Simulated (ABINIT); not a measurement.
# A GW chain in ABINIT: GaP (P6_3mc)

Aim: the G0W0 gap of GaP (P6_3mc) on LDA, step by step.

Calculated with ABINIT 10.8.3; LDA and many-body steps on it, plane waves.

## (1) The starting structure

The structure is hexagonal, space group P6_3mc (No. 186). Conventional cell: a = 3.842 Å, b = 3.842 Å, c = 6.333 Å, α = 90.00°, β = 90.00°, γ = 120.00°. Nearest to Ga lie 4 P at 2.36 to 2.37 Å. Nearest to P lie 4 Ga at 2.36 to 2.37 Å. Farther neighbours are not listed.

As a file:

```cif
data_structure
_symmetry_space_group_name_H-M 'P6_3mc'
_symmetry_Int_Tables_number 186
_cell_length_a 3.8417
_cell_length_b 3.8417
_cell_length_c 6.3329
_cell_angle_alpha 90.000
_cell_angle_beta 90.000
_cell_angle_gamma 120.000
_cell_volume 80.94
loop_
_atom_site_label
_atom_site_type_symbol
_atom_site_symmetry_multiplicity
_atom_site_Wyckoff_symbol
_atom_site_fract_x
_atom_site_fract_y
_atom_site_fract_z
_atom_site_occupancy
Ga1 Ga 2 b 0.66667 0.33333 0.50005 1
P1 P 2 b 0.66667 0.33333 0.87395 1
```

The cell and positions are those that the Materials Project relaxed with its own functionals (PBE, PBE+U or r2SCAN), kept fixed. This is not the form that GaP usually takes at ambient conditions.

## (2) Ground state

This step: ABINIT 10.8.3; DFT, LDA, plane waves, norm-conserving pseudopotentials.

The ground-state density comes first.

Contents of run.abi:

```
acell 3*1.0 Angstrom
rprim 
  3.841718884622 -0.000000000005 0.000000000000
  -1.920859442307 3.327026148284 0.000000000000
  0.000000000000 0.000000000000 6.332932730000
ntypat 2
znucl 31 15
natom 4
typat 1 1 2 2
xred 
  0.666666666667 0.333333333333 0.500054490000
  0.333333333333 0.666666666667 0.000054490000
  0.666666666667 0.333333333333 0.873945510000
  0.333333333333 0.666666666667 0.373945510000
pp_dirpath "pseudos"
pseudos "Ga.upf, P.upf"
ecut 45
ngkpt 6 6 4
nshiftk 1
shiftk 0 0 0
kptopt 1
chksymbreak 0
nband 32
occopt 1
tolvrs 1e-10
nstep 60
prtwf 0
optforces 0
optstress 0
indata_prefix "in"
outdata_prefix "out"
tmpdata_prefix "tmp"
```

The run is started by

```
$ OMP_NUM_THREADS=1 mpirun -n 4 abinit run.abi > log
```

Numbers of over 12 decimals in the logs are rounded to 6 here.

The log of the run:

```text
.Version 10.8.3 of ABINIT. v10.8.2 released Aug 2026.

 Symmetries : space group P6_3 m c (#186); Bravais hP (primitive hexag.)
================================================================================
 Values of the parameters that define the memory need of the present run
     intxc =       0    ionmov =       0      iscf =       7    lmnmax =       6
     lnmax =       6     mgfft =      75  mpssoang =       3    mqgrid =    3614
     natom =       4  nloc_mem =       1    nspden =       1   nspinor =       1
    nsppol =       1      nsym =      12    n1xccc =    2501    ntypat =       2
    occopt =       1   xclevel =       1
-    mband =          32        mffmem =           1         mkmem =           6
       mpw =        7904          nfft =      151875          nkpt =          21
================================================================================
  Rough estimation (10% accuracy) of disk space for files :
================================================================================

--------------------------------------------------------------------------------
------------- Echo of variables that govern the present computation ------------
--------------------------------------------------------------------------------
 -outvars: echo values of preprocessed input variables --------
            acell      1.8897261259E+00  1.8897261259E+00  1.8897261259E+00 Bohr

      chksymbreak           0
             ecut      4.50000000E+01 Hartree
-          fftalg         312

              ixc       -1012
              kpt      0.00000000E+00  0.00000000E+00  0.00000000E+00
                       1.66666667E-01  0.00000000E+00  0.00000000E+00
                       3.33333333E-01  0.00000000E+00  0.00000000E+00
                       5.00000000E-01  0.00000000E+00  0.00000000E+00
                       1.66666667E-01  1.66666667E-01  0.00000000E+00
                       3.33333333E-01  1.66666667E-01  0.00000000E+00
                       3.33333333E-01  3.33333333E-01  0.00000000E+00
                       0.00000000E+00  0.00000000E+00  2.50000000E-01
                       1.66666667E-01  0.00000000E+00  2.50000000E-01
   [... 10 further rows ...]
                       3.33333333E-01  1.66666667E-01  5.00000000E-01
                       3.33333333E-01  3.33333333E-01  5.00000000E-01
         kptrlatt        6    0    0      0    6    0      0    0    4
          kptrlen      4.35587793E+01
P           mkmem           6
            natom           4
            nband          32
            ngfft          45      45      75
             nkpt          21
            nstep          60
             nsym          12
           ntypat           2
              occ      2.000000  2.000000  2.000000  2.000000  2.000000  2.000000
                       2.000000  2.000000  2.000000  2.000000  2.000000  2.000000
                       2.000000  2.000000  2.000000  2.000000  2.000000  2.000000
                       2.000000  2.000000  2.000000  2.000000  2.000000  2.000000
                       2.000000  2.000000  0.000000  0.000000  0.000000  0.000000
                       0.000000  0.000000
        optforces           0
        optstress           0
            prtwf           0
            rprim      3.8417188846E+00 -5.0000000000E-12  0.0000000000E+00
[...]
spgroup         186

           tolvrs      1.00000000E-10

             xred      6.6666666667E-01  3.3333333333E-01  5.0005449000E-01
[...]
znucl       31.00000   15.00000

================================================================================

 chkinp: Checking input parameters for consistency.

================================================================================
== DATASET  1 ==================================================================
-   mpi_nproc: 4, omp_nthreads: 1 (-1 if OMP is not activated)

--- !DatasetInfo
iteration_state: {dtset: 1, }
dimensions: {natom: 4, nkpt: 21, mband: 32, nsppol: 1, nspinor: 1, nspden: 1, mpw: 7904, }
cutoff_energies: {ecut:  45.0, pawecutdg:  -1.0, }
electrons: {nelect:   5.20000000E+01, charge:   0.00000000E+00, occopt:   1.00000000E+00, tsmear:   1.00000000E-02, }

 Real(R)+Recip(G) space primitive vectors, cartesian coordinates (Bohr,Bohr^-1):
 R(1)=  7.2597965  0.0000000  0.0000000  G(1)=  0.1377449  0.0795271  0.0000000
 R(2)= -3.6298983  6.2871682  0.0000000  G(2)=  0.0000000  0.1590541  0.0000000
 R(3)=  0.0000000  0.0000000 11.9675084  G(3)=  0.0000000  0.0000000  0.0835596
 Unit cell volume ucvol=  5.4623972E+02 bohr^3
 Angles (23,13,12)=  9.00000000E+01  9.00000000E+01  1.20000000E+02 degrees

 getcut: wavevector=  0.0000  0.0000  0.0000  ngfft=  45  45  75
         ecut(hartree)=     45.000   => boxcut(ratio)=   2.00704

--- Pseudopotential description ------------------------------------------------
- Ga Generated using ONCVPSP code by D. R. Hamann
- 31.00000  21.00000  180309                  znucl, zion, pspdat
12 -1012 2 -1 1858                            pspcod,pspxc,lmax,lloc,mmax
     nproj     2     2     2
  pspatm : epsatm=   21.89818218
         --- l  ekb(1:nproj) -->
[...]
pspatm: atomic psp has been read  and splines computed

- P Generated using ONCVPSP code by D. R. Hamann
- 15.00000   5.00000  180309                  znucl, zion, pspdat
12 -1012 2 -1 1298                            pspcod,pspxc,lmax,lloc,mmax
     nproj     2     2     2
  pspatm : epsatm=    7.03163270
         --- l  ekb(1:nproj) -->
[...]
pspatm: atomic psp has been read  and splines computed

   3.00870075E+03                                ecore*ucvol(ha*bohr**3)
--------------------------------------------------------------------------------

_setup2: Arith. and geom. avg. npw (full set) are    7874.757    7874.740

================================================================================

--- !BeginCycle
iteration_state: {dtset: 1, }
solver: {iscf: 7, nstep: 60, nline: 4, wfoptalg: 0, }
tolerances: {tolvrs: 1.00E-10, }

     iter   Etot(hartree)      deltaE(h)  residm     vres2
 ETOT  1  -501.29421013570    -5.013E+02 6.748E-01 1.281E+04
 ETOT  2  -505.56820962647    -4.274E+00 7.053E-02 2.477E+04
 ETOT  3  -509.25864569667    -3.690E+00 4.627E-02 3.664E+03
 ETOT  4  -509.58907153290    -3.304E-01 5.324E-02 1.650E+03
 ETOT  5  -509.80010831661    -2.110E-01 3.236E-03 3.095E+02
 ETOT  6  -509.80900942393    -8.901E-03 2.726E-03 2.330E+02
 ETOT  7  -509.84702490512    -3.802E-02 1.072E-03 2.797E+00
 ETOT  8  -509.84757868970    -5.538E-04 1.080E-03 1.920E-01
 ETOT  9  -509.84761038090    -3.169E-05 3.166E-04 9.978E-05
 ETOT 10  -509.84761040692    -2.601E-08 3.925E-04 2.389E-05
 ETOT 11  -509.84761041660    -9.684E-09 1.190E-04 8.848E-07
 ETOT 12  -509.84761041673    -1.318E-10 1.476E-04 5.358E-08
 ETOT 13  -509.84761041677    -3.979E-11 4.111E-05 7.605E-10
 ETOT 14  -509.84761041675     2.512E-11 4.054E-05 3.446E-11

 At SCF step   14       vres2   =  3.45E-11 < tolvrs=  1.00E-10 =>converged.

--- !ResultsGS
iteration_state: {dtset: 1, }
comment   : Summary of ground state results
lattice_vectors:
- [  7.2597965,  -0.0000000,   0.0000000, ]
- [ -3.6298983,   6.2871682,   0.0000000, ]
- [  0.0000000,   0.0000000,  11.9675084, ]
lattice_lengths: [   7.25980,    7.25980,   11.96751, ]
lattice_angles: [ 90.000,  90.000, 120.000, ] # degrees, (23, 13, 12)
lattice_volume:   5.4623972E+02
convergence: {deltae:  2.512E-11, res2:  3.446E-11, residm:  4.054E-05, diffor:  0.000E+00, }
etotal    :  -5.09847610E+02
entropy   :   0.00000000E+00
fermie    :   1.90282554E-01
cartesian_stress_tensor: null
pressure_GPa: null
xred      :
- [  6.6667E-01,   3.3333E-01,   5.0005E-01, Ga]
- [  3.3333E-01,   6.6667E-01,   5.4490E-05, Ga]
- [  6.6667E-01,   3.3333E-01,   8.7395E-01,  P]
- [  3.3333E-01,   6.6667E-01,   3.7395E-01,  P]
cartesian_forces: null
force_length_stats: {min: null, max: null, mean: null, }

 Integrated electronic density in atomic spheres:
 ------------------------------------------------
 Atom  Sphere_radius  Integrated_density
[...]
4        2.00000          2.78645267
================================================================================

 ----iterations are completed or convergence reached----

 Mean square residual over all n,k,spin=   11.272E-08; max=  40.541E-06
 reduced coordinates (array xred) for    4 atoms
       0.666666666667      0.333333333333      0.500054490000
       0.333333333333      0.666666666667      0.000054490000
       0.666666666667      0.333333333333      0.873945510000
       0.333333333333      0.666666666667      0.373945510000
 rms dE/dt=  0.0000E+00; max dE/dt=  0.0000E+00; dE/dt below (all hartree)
    1       0.000000000000      0.000000000000      0.000000000000
    2       0.000000000000      0.000000000000      0.000000000000
    3       0.000000000000      0.000000000000      0.000000000000
    4       0.000000000000      0.000000000000      0.000000000000

 cartesian coordinates (angstrom) at end:
    1      1.920859     1.109009     3.166811
    2      2.67e-12     2.218017     0.000345082
    3      1.920859     1.109009     5.534638
    4      2.67e-12     2.218017     2.368172
 length scales=  1.889726125908  1.889726125908  1.889726125908 bohr
              =  1.000000000000  1.000000000000  1.000000000000 angstroms
 prteigrs : about to open file out_EIG
 Fermi (or HOMO) energy (hartree) =   0.19028   Average Vxc (hartree)=  -0.37344
 Eigenvalues (hartree) for nkpt=  21  k points:
 kpt#   1, nband= 32, wtk=  0.00694, kpt=  0.0000  0.0000  0.0000 (reduced coord)
  -5.06017   -5.06017   -3.26492   -3.26488   -3.26479   -3.26479   -3.26477   -3.26477
  -0.35645   -0.35352   -0.35338   -0.35338   -0.35287   -0.35287   -0.35042   -0.35042
  -0.34976   -0.34976   -0.27408   -0.19806   -0.06094    0.14412    0.14412    0.18338
   0.19028    0.19028    0.23396    0.24928    0.32060    0.32060    0.33439    0.39004
 prteigrs : prtvol=0 or 1, do not print more k-points.

--- !EnergyTerms
iteration_state     : {dtset: 1, }
comment             : Components of total free energy in Hartree
kinetic             :  2.45123001443487E+02
hartree             :  2.32353667392515E+02
xc                  : -5.46010186013997E+01
Ewald energy        : -2.23644656091344E+02
psp_core            :  5.50802268582141E+00
local_psp           : -5.98205716982539E+02
non_local_psp       : -1.16380910263286E+02
total_energy        : -5.09847610416746E+02
total_energy_eV     : -1.38736602536405E+04
band_energy         : -6.65046193217247E+01

== END DATASET(S) ==============================================================
================================================================================

 -outvars: echo values of variables after computation  --------
           etotal     -5.0984761042E+02
            nband          32
             nkpt          21
          spgroup         186
 [... the other variables as echoed above ...]

 Calculation completed.
```

Elapsed: 85 s, on 4 MPI ranks of Arm Neoverse V1, shared host; peak memory 0.44 GiB; 5.7 min of CPU time.

Numbers from this step:

- total energy: -13873.6603 eV
- gap: 1.189 eV
- k of the valence top: 0, 0, 0
- k of the conduction bottom: 0, 0, 0
- least direct gap: 1.189 eV

The gap is direct, at Γ.

(Part 1 of 3 ends here.)

[Paths, hosts, dates, memory and timing lines, banners, echoed tables and standing remarks are left out of the program output.]

[Logs are printed without paths, hosts, clocks, repeated set-up lines and the standing remarks that a program may print on its own settings, such as how far it seeks lower states.]

[Runs of the session that timed out or met a known fault of the program may be left out.]

[Hosts, paths, dates, database ids (printed as entryN), source tags and the programs' standing remarks are cut or masked in the printed files.]

[G0W0 gaps are taken among the corrected bands and points alone; a level outside them can change the order at an edge.]

[Where the unnamed code stands beside ABINIT at settings called matched, ABINIT's density can come from a denser mesh and the files from another edition; pairs whose starting gaps differed by over 0.03 eV were left out, so agreement reads better than it is.]
